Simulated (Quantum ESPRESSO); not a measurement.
**Energy-loss spectra of SrO at finite momentum**

What would EELS show for SrO at finite q? The cell comes from an older database entry, whose edges can differ from later determinations, mostly by under a per cent.

Calculated with Quantum ESPRESSO 7.5; DFT, PBE, plane waves with norm-conserving potentials (PseudoDojo), scalar-relativistic, Liouville-Lanczos linear response at finite momentum transfer.

The database entry behind the starting cell differs from later determinations by our own check (about 0.5 % short), so it need not match the best structure at ambient conditions.

**1. The structure**

The structure is cubic, space group Fm-3m (No. 225). The conventional cell has a = 5.133 Å, b = 5.133 Å, c = 5.133 Å, α = 90.00°, β = 90.00°, γ = 90.00°. Nearest to Sr lie 6 O at 2.57 Å. O has 6 Sr at 2.57 Å nearest. Farther neighbours and most contacts between anions are not listed.

**2. Ground state**

The self-consistent density comes first; it also tells whether there is a gap, which decides the occupations and the need for a Drude term.

This step: DFT, PBE, plane waves with norm-conserving potentials (PseudoDojo), scalar-relativistic, ground state (Quantum ESPRESSO 7.5).

Input file scf.in:

```
&control
  calculation = 'scf'
  prefix = 'x'
  outdir = './tmp'
  pseudo_dir = './'
  verbosity = 'high'
/
&system
  ibrav = 0
  nat = 2
  ntyp = 2
  ecutwfc = 90
  occupations = 'smearing'
  smearing = 'fd'
  degauss = 0.003675
  nbnd = 12
/
&electrons
  conv_thr = 1e-09
  electron_maxstep = 100
/
ATOMIC_SPECIES
  Sr 1.0 Sr.upf
  O 1.0 O.upf
CELL_PARAMETERS angstrom
  0.000000000000 2.566300000000 2.566300000000
  2.566300000000 0.000000000000 2.566300000000
  2.566300000000 2.566300000000 0.000000000000
ATOMIC_POSITIONS crystal
  Sr 0.500000000000 0.500000000000 0.500000000000
  O 0.000000000000 0.000000000000 0.000000000000
K_POINTS automatic
  8 8 8 0 0 0
```

Run with:

```
> mpirun -n 4 pw.x -nk 4 -in scf.in
```

The log of the run:

```text
for quantum simulation of materials; please cite

     using ibrav=0 with symmetry is DISCOURAGED, use correct ibrav instead

     G-vector sticks info
     --------------------
     sticks:   dense  smooth     PW     G-vecs:    dense   smooth      PW
     Sum        1159    1159    349                26301    26301    4279

     Using Slab Decomposition

     bravais-lattice index     =            0
     lattice parameter (alat)  =       6.8584  a.u.
[...]
hartree contribution      =      16.60578664 Ry
     xc contribution           =     -25.29819217 Ry
     ewald contribution        =     -77.77018127 Ry

     convergence has been achieved in   9 iterations

     XML data file, charge density, pseudopotentials, collected wavefunctions

                                        0.00s GPU  (     313 calls)

=------------------------------------------------------------------------------=
   JOB DONE.
=------------------------------------------------------------------------------=
[key lines of the parts left out:]
!    total energy              =    -101.78264891 Ry
the Fermi energy is    10.2487 ev
```

The job ended after 8.1 s (4 MPI ranks of Arm Neoverse V1, shared host; peak memory 0.07 GiB).

Numbers from this step:

* total energy: -101.8 Ry
* gap on the k-mesh: 3.320 eV
* direct gap on the mesh: 3.394 eV

There is a gap, 3.32 eV on this mesh (points off the mesh can give less).

**3. Ground state with the final occupations**

With the gap or the metal settled, the ground state is repeated with the fitting occupations, and the later steps take its density.

scf.in: that of step 2 with these lines changed.

```diff
@@ -12,6 +12,3 @@
   ecutwfc = 90
-  occupations = 'smearing'
-  smearing = 'fd'
-  degauss = 0.003675
-  nbnd = 12
+  occupations = 'fixed'
 /
```

Run with:

```
> mpirun -n 4 pw.x -nk 4 -in scf.in
```

The log of the run:

```text
[banner, memory and clock lines left out]

     using ibrav=0 with symmetry is DISCOURAGED, use correct ibrav instead

     G-vector sticks info

     bravais-lattice index     =            0
     lattice parameter (alat)  =       6.8584  a.u.
     unit-cell volume          =     228.1124 (a.u.)^3
     number of atoms/cell      =            2
     number of atomic types    =            2
     number of electrons       =        16.00
     number of Kohn-Sham states=            8
[...]
!    total energy              =    -101.78264891 Ry
     estimated scf accuracy    <          2.7E-10 Ry

     The total energy is the sum of the following terms:
     one-electron contribution =     -15.31998967 Ry
     hartree contribution      =      16.60568931 Ry
     xc contribution           =     -25.29816727 Ry
     ewald contribution        =     -77.77018127 Ry

     convergence has been achieved in  16 iterations

     XML data file, charge density, pseudopotentials, collected wavefunctions

                                        0.00s GPU  (     499 calls)
```

It took 9.4 s on 4 MPI ranks; peak memory 0.07 GiB.

**4. Loss function, TDDFT**

The inverse dielectric function at finite momentum is what electrons and inelastic X-rays measure.

This step: DFT, PBE, plane waves with norm-conserving potentials (PseudoDojo), scalar-relativistic, Liouville-Lanczos linear response at finite momentum transfer (Quantum ESPRESSO 7.5).

Input file eels.in:

```
&lr_input
  prefix = 'x'
  outdir = './tmp'
  restart = .false.
/
&lr_control
  calculator = 'lanczos'
  itermax = 300
  q1 = 0.17329
  q2 = 0.0
  q3 = 0.0
  approximation = 'TDDFT'
  pseudo_hermitian = .true.
/
```

Input file spectrum.in:

```
&lr_input
  prefix = 'x'
  outdir = './tmp'
  eels = .true.
  itermax0 = 300
  itermax = 20000
  extrapolation = 'osc'
  epsil = 0.02205
  units = 1
  start = 0.0
  end = 40
  increment = 0.08
/
```

Run with:

```
> mpirun -n 4 turbo_eels.x -nk 4 -in eels.in
> turbo_spectrum.x -in spectrum.in
```

The log of the run:

```text
[banner, memory and clock lines left out]

     IMPORTANT: XC functional enforced from input :
     Exchange-correlation= PBE
                           (   1   4   3   4   0   0   0)
     Any further DFT definition will be discarded

     G-vector sticks info

     I. Timrov, N. Vast, R. Gebauer, and S. Baroni,
     Electron energy loss and inelastic x-ray scattering cross sections
     from time-dependent density-functional perturbation theory
     Phys. Rev. B 88, 064301 (2013); ibid. 91, 139901 (2015).

     I. Timrov, N. Vast, R. Gebauer, and S. Baroni,
     to time-dependent density-functional perturbation theory
     Comp. Phys. Commun. 196, 460 (2015).

     O. Motornyi, N. Vast, I. Timrov, O. Baseggio, S. Baroni, and A. Dal Corso
     Electron energy loss spectroscopy of bulk gold with ultrasoft
     pseudopotentials and the Liouville-Lanczos method
     Phys. Rev. B  102, 035156 (2020).

     Using the TDDFT approximation

     Transferred momentum: q = (   0.17329   0.00000   0.00000  ) in units 2*pi/a

     G-vector sticks info

     bravais-lattice index     =            0
     lattice parameter (alat)  =       6.8584  a.u.
     unit-cell volume          =     228.1124 (a.u.)^3
     number of atoms/cell      =            2
     number of atomic types    =            2
     number of electrons       =        16.00
     number of Kohn-Sham states=            8
     kinetic-energy cutoff     =      90.0000  Ry
     charge density cutoff     =     360.0000  Ry
     Exchange-correlation= PBE
                           (   1   4   3   4   0   0   0)

     celldm(1)=   6.858376  celldm(2)=   0.000000  celldm(3)=   0.000000
     celldm(4)=   0.000000  celldm(5)=   0.000000  celldm(6)=   0.000000

     crystal axes: (cart. coord. in units of alat)
               a(1) = (   0.000000   0.707107   0.707107 )
               a(2) = (   0.707107   0.000000   0.707107 )
               a(3) = (   0.707107   0.707107   0.000000 )

     reciprocal axes: (cart. coord. in units 2 pi/alat)
               b(1) = ( -0.707107  0.707107  0.707107 )
               b(2) = (  0.707107 -0.707107  0.707107 )
               b(3) = (  0.707107  0.707107 -0.707107 )

     ./Sr.upf
     Pseudo is Norm-conserving + core correction, Zval = 10.0
     Generated using ONCVPSP code by D. R. Hamann
     Using radial grid of 1834 points,  6 beta functions with:
                l(1) =   0
                l(2) =   0
                l(3) =   1
                l(4) =   1
                l(5) =   2
                l(6) =   2

     ./O.upf
     Pseudo is Norm-conserving + core correction, Zval =  6.0
     Generated using ONCVPSP code by D. R. Hamann
     Using radial grid of  936 points,  5 beta functions with:
                l(1) =   0
                l(2) =   0
                l(3) =   1
                l(4) =   1
                l(5) =   2

     atomic species   valence    mass     pseudopotential
     Sr               10.00     1.00000     Sr( 1.00)
     O                 6.00     1.00000     O ( 1.00)

     48 Sym. Ops., with inversion, found

   Cartesian axes

     site n.     atom                  positions (alat units)
         1        Sr     tau(   1) = (   0.7071068   0.7071068   0.7071068  )
         2        O      tau(   2) = (   0.0000000   0.0000000   0.0000000  )

     number of k points=   200

     Number of k-points >= 100: set verbosity='high' to print them.

     Dense  grid:    26301 G-vectors     FFT dimensions: (  45,  45,  45)

     The potential is recalculated from file :

     Starting wfcs are    9 atomic wfcs

     Band Structure Calculation
     Davidson diagonalization with overlap

     ethr =  1.00E-11,  avg # of iterations = 14.5

     End of band structure calculation

     Number of k-points >= 100: set verbosity='high' to print the bands.

     highest occupied level (ev):     8.0942

     XML data file, pseudopotentials, collected wavefunctions

     bravais-lattice index     =            0
     lattice parameter (a_0)   =       6.8584  a.u.
     unit-cell volume          =     228.1124 (a.u.)^3
     number of atoms/cell      =            2
     number of atomic types    =            2
     kinetic-energy cut-off    =      90.0000  Ry
     charge density cut-off    =     360.0000  Ry
     Exchange-correlation= PBE
                           (   1   4   3   4   0   0   0)

     celldm(1)=    6.85838  celldm(2)=    0.00000  celldm(3)=    0.00000
     celldm(4)=    0.00000  celldm(5)=    0.00000  celldm(6)=    0.00000

     crystal axes: (cart. coord. in units of a_0)
               a(1) = (  0.0000  0.7071  0.7071 )
               a(2) = (  0.7071  0.0000  0.7071 )
               a(3) = (  0.7071  0.7071  0.0000 )

     reciprocal axes: (cart. coord. in units 2 pi/a_0)
               b(1) = ( -0.7071  0.7071  0.7071 )
               b(2) = (  0.7071 -0.7071  0.7071 )
               b(3) = (  0.7071  0.7071 -0.7071 )

     Atoms inside the unit cell:

   Cartesian axes

     site n.  atom      mass           positions (a_0 units)
        1     Sr      1.0000   tau( 1) = (    0.70711    0.70711    0.70711  )
        2     O       1.0000   tau( 2) = (    0.00000    0.00000    0.00000  )

      8 Sym.Ops. (no q -> -q+G )

                                    s                        frac. trans.

      isym =  1     identity

 cryst.   s( 1) = (     1          0          0      )
                  (     0          1          0      )
                  (     0          0          1      )

 cart.    s( 1) = (  1.0000000 -0.0000000  0.0000000 )
                  ( -0.0000000  1.0000000  0.0000000 )
                  ( -0.0000000  0.0000000  1.0000000 )

 cryst.   s( 2) = (    -1          0          0      )
                  (    -1          0          1      )
                  (    -1          1          0      )

 cart.    s( 2) = (  1.0000000  0.0000000 -0.0000000 )
                  ( -0.0000000 -1.0000000 -0.0000000 )
                  ( -0.0000000 -0.0000000 -1.0000000 )

 cryst.   s( 3) = (     0         -1          1      )
                  (     0          0          1      )
                  (    -1          0          1      )

 cart.    s( 3) = (  1.0000000 -0.0000000 -0.0000000 )
                  ( -0.0000000 -0.0000000  1.0000000 )
                  ( -0.0000000 -1.0000000  0.0000000 )

 cryst.   s( 4) = (     0          1         -1      )
                  (    -1          1          0      )
                  (     0          1          0      )

 cart.    s( 4) = (  1.0000000  0.0000000  0.0000000 )
                  ( -0.0000000  0.0000000 -1.0000000 )
                  ( -0.0000000  1.0000000 -0.0000000 )

 cryst.   s( 5) = (     0         -1          1      )
[...]
cart.    s( 5) = (  1.0000000 -0.0000000 -0.0000000 )
[...]
cryst.   s( 6) = (     0          1         -1      )
[...]
cart.    s( 6) = (  1.0000000  0.0000000  0.0000000 )
[...]
cryst.   s( 7) = (    -1          0          0      )
                  (    -1          1          0      )
                  (    -1          0          1      )

 cart.    s( 7) = (  1.0000000 -0.0000000  0.0000000 )
                  ( -0.0000000 -0.0000000 -1.0000000 )
                  ( -0.0000000 -1.0000000 -0.0000000 )

 cryst.   s( 8) = (     1          0          0      )
                  (     0          0          1      )
                  (     0          1          0      )

 cart.    s( 8) = (  1.0000000  0.0000000 -0.0000000 )
                  ( -0.0000000  0.0000000  1.0000000 )
                  ( -0.0000000  1.0000000  0.0000000 )

     G cutoff =  428.9289  (  26301 G-vectors)     FFT grid: ( 45, 45, 45)
     number of k points=   200
                       cart. coord. in units 2pi/a_0
        k(    1) = (   0.0000000   0.0000000   0.0000000), wk =   0.0039062
        k(    2) = (   0.1732900   0.0000000   0.0000000), wk =   0.0000000
        k(    3) = (   0.0883883   0.0883883  -0.0883883), wk =   0.0156250
        k(    4) = (   0.2616783   0.0883883  -0.0883883), wk =   0.0000000
        k(    5) = (   0.1767767   0.1767767  -0.1767767), wk =   0.0156250
        k(    6) = (   0.3500667   0.1767767  -0.1767767), wk =   0.0000000
        k(    7) = (   0.2651650   0.2651650  -0.2651650), wk =   0.0156250
        k(    8) = (   0.4384550   0.2651650  -0.2651650), wk =   0.0000000
        k(    9) = (  -0.3535534  -0.3535534   0.3535534), wk =   0.0156250
        k(   10) = (  -0.1802634  -0.3535534   0.3535534), wk =   0.0000000
        k(   11) = (   0.1767767   0.0000000   0.0000000), wk =   0.0039062
        k(   12) = (   0.3500667   0.0000000   0.0000000), wk =   0.0000000
        k(   13) = (   0.2651650   0.0883883  -0.0883883), wk =   0.0156250
        k(   14) = (   0.4384550   0.0883883  -0.0883883), wk =   0.0000000
        k(   15) = (   0.3535534   0.1767767  -0.1767767), wk =   0.0156250
        k(   16) = (   0.5268434   0.1767767  -0.1767767), wk =   0.0000000
[...]
k(  193) = (  -0.0000000  -0.1767767  -0.7071068), wk =   0.0156250
        k(  194) = (   0.1732900  -0.1767767  -0.7071068), wk =   0.0000000
        k(  195) = (   0.1767767  -0.0000000  -0.7071068), wk =   0.0078125
        k(  196) = (   0.3500667  -0.0000000  -0.7071068), wk =   0.0000000
        k(  197) = (  -0.1767767  -0.0000000   0.7071068), wk =   0.0078125
        k(  198) = (  -0.0034867  -0.0000000   0.7071068), wk =   0.0000000
        k(  199) = (   0.3535534  -0.0000000  -0.7071068), wk =   0.0078125
        k(  200) = (   0.5268434  -0.0000000  -0.7071068), wk =   0.0000000

     ./Sr.upf
     Pseudo is Norm-conserving + core correction, Zval = 10.0
     Generated using ONCVPSP code by D. R. Hamann
     Using radial grid of 1834 points,  6 beta functions with:
                l(1) =   0
                l(2) =   0
                l(3) =   1
                l(4) =   1
                l(5) =   2
                l(6) =   2

     ./O.upf
     Pseudo is Norm-conserving + core correction, Zval =  6.0
     Generated using ONCVPSP code by D. R. Hamann
     Using radial grid of  936 points,  5 beta functions with:
                l(1) =   0
                l(2) =   0
                l(3) =   1
                l(4) =   1
                l(5) =   2

     LANCZOS LINEAR-RESPONSE SPECTRUM CALCULATION

     Using the pseudo-Hermitian Lanczos algorithm

     Number of Lanczos iterations =    300

     Lanczos iteration:      1
     alpha(00000001)=  0.000000
     beta (00000001)=  0.452608
     gamma(00000001)=  0.452608
     z1=       1  0.000000000000000E+00  0.000000000000000E+00

     Lanczos iteration:      2
     alpha(00000002)=  0.000000
     beta (00000002)=  6.535250
     gamma(00000002)=  6.535250
     z1=       1  0.692564409360882E-01  0.398458568521236E-17

     Lanczos iteration:      3
     alpha(00000003)=  0.000000
     beta (00000003)= 29.705574
     gamma(00000003)= 29.705574
     z1=       1  0.000000000000000E+00  0.000000000000000E+00

     Lanczos iteration:      4
     alpha(00000004)=  0.000000
     beta (00000004)= 40.440006
     gamma(00000004)= 40.440006
     z1=       1 -0.508729491514817E-01  0.544421454028648E-15

     Lanczos iteration:      5
     alpha(00000005)=  0.000000
     beta (00000005)= 40.793204
     gamma(00000005)= 40.793204
     z1=       1  0.000000000000000E+00  0.000000000000000E+00

     Lanczos iteration:      6
     alpha(00000006)=  0.000000
     beta (00000006)= 47.515038
     gamma(00000006)= 47.515038
     z1=       1  0.436760797284370E-01 -0.100446012996826E-14

     Lanczos iteration:      7
     alpha(00000007)=  0.000000
     beta (00000007)= 44.673678
     gamma(00000007)= 44.673678
     z1=       1  0.000000000000000E+00  0.000000000000000E+00

     Lanczos iteration:      8
     alpha(00000008)=  0.000000
     beta (00000008)= 46.438612
     gamma(00000008)= 46.438612
     z1=       1 -0.420161378908675E-01  0.158091462065498E-14

     Lanczos iteration:      9
     alpha(00000009)=  0.000000
     beta (00000009)= 45.023093
     gamma(00000009)= 45.023093
     z1=       1  0.000000000000000E+00  0.000000000000000E+00

     Lanczos iteration:     10
     alpha(00000010)=  0.000000
     beta (00000010)= 45.755999
     gamma(00000010)= 45.755999
     z1=       1  0.413431357332340E-01 -0.218651229743987E-14

[... 280 further cycles ...]
     Lanczos iteration:    291
     alpha(00000291)=  0.000000
     beta (00000291)= 45.695657
     gamma(00000291)= 45.695657
     z1=       1  0.000000000000000E+00  0.000000000000000E+00

     Lanczos iteration:    292
     alpha(00000292)=  0.000000
     beta (00000292)= 45.996142
     gamma(00000292)= 45.996142
     z1=       1 -0.456465802078525E-02 -0.108457883995343E-13

     Lanczos iteration:    293
     alpha(00000293)=  0.000000
     beta (00000293)= 45.710053
     gamma(00000293)= 45.710053
     z1=       1  0.000000000000000E+00  0.000000000000000E+00

     Lanczos iteration:    294
     alpha(00000294)=  0.000000
     beta (00000294)= 45.989925
     gamma(00000294)= 45.989925
     z1=       1  0.453687979617020E-02  0.124197308939112E-13

     Lanczos iteration:    295
     alpha(00000295)=  0.000000
     beta (00000295)= 45.608573
     gamma(00000295)= 45.608573
     z1=       1  0.000000000000000E+00  0.000000000000000E+00

     Lanczos iteration:    296
     alpha(00000296)=  0.000000
     beta (00000296)= 45.982228
     gamma(00000296)= 45.982228
     z1=       1 -0.450001271837145E-02 -0.138966134358911E-13

     Lanczos iteration:    297
     alpha(00000297)=  0.000000
     beta (00000297)= 45.612933
     gamma(00000297)= 45.612933
     z1=       1  0.000000000000000E+00  0.000000000000000E+00

     Lanczos iteration:    298
     alpha(00000298)=  0.000000
     beta (00000298)= 46.080200
     gamma(00000298)= 46.080200
     z1=       1  0.445438114934945E-02  0.152642770883768E-13

     Lanczos iteration:    299
     alpha(00000299)=  0.000000
     beta (00000299)= 45.612460
     gamma(00000299)= 45.612460
     z1=       1  0.000000000000000E+00  0.000000000000000E+00

     Lanczos iteration:    300
     alpha(00000300)=  0.000000
     beta (00000300)= 46.362220
     gamma(00000300)= 46.362220
     z1=       1 -0.438234582909186E-02 -0.164508191198185E-13
     End of Lanczos iterations

     Finished linear response calculation...

                                        0.00s GPU  (     150 calls)
                                        0.00s GPU  (    3750 calls)

     US routines

     EELS routines
                                        0.00s GPU  (     150 calls)
```

Run time: 4.5 min. Hardware: 4 MPI ranks; peak memory 0.18 GiB; 18 min of CPU time.

Numbers from this step:

| Item | Value |
| --- | --- |
| f-sum rule violated by | 42.56 % |
| centre of weight of the strongest loss peak in the window | 32.38 eV |

(Part 1 of 2 ends here.)

[Machine, clock, banner and «Message from routine» lines are left out of the logs.]

[Logs are printed without paths, hosts, clocks, repeated set-up lines and the standing remarks that a program may print on its own settings, such as how far it seeks lower states.]

[Hosts, paths, dates, database ids (printed as entryN), source tags and the programs' standing remarks are cut or masked in the printed files.]
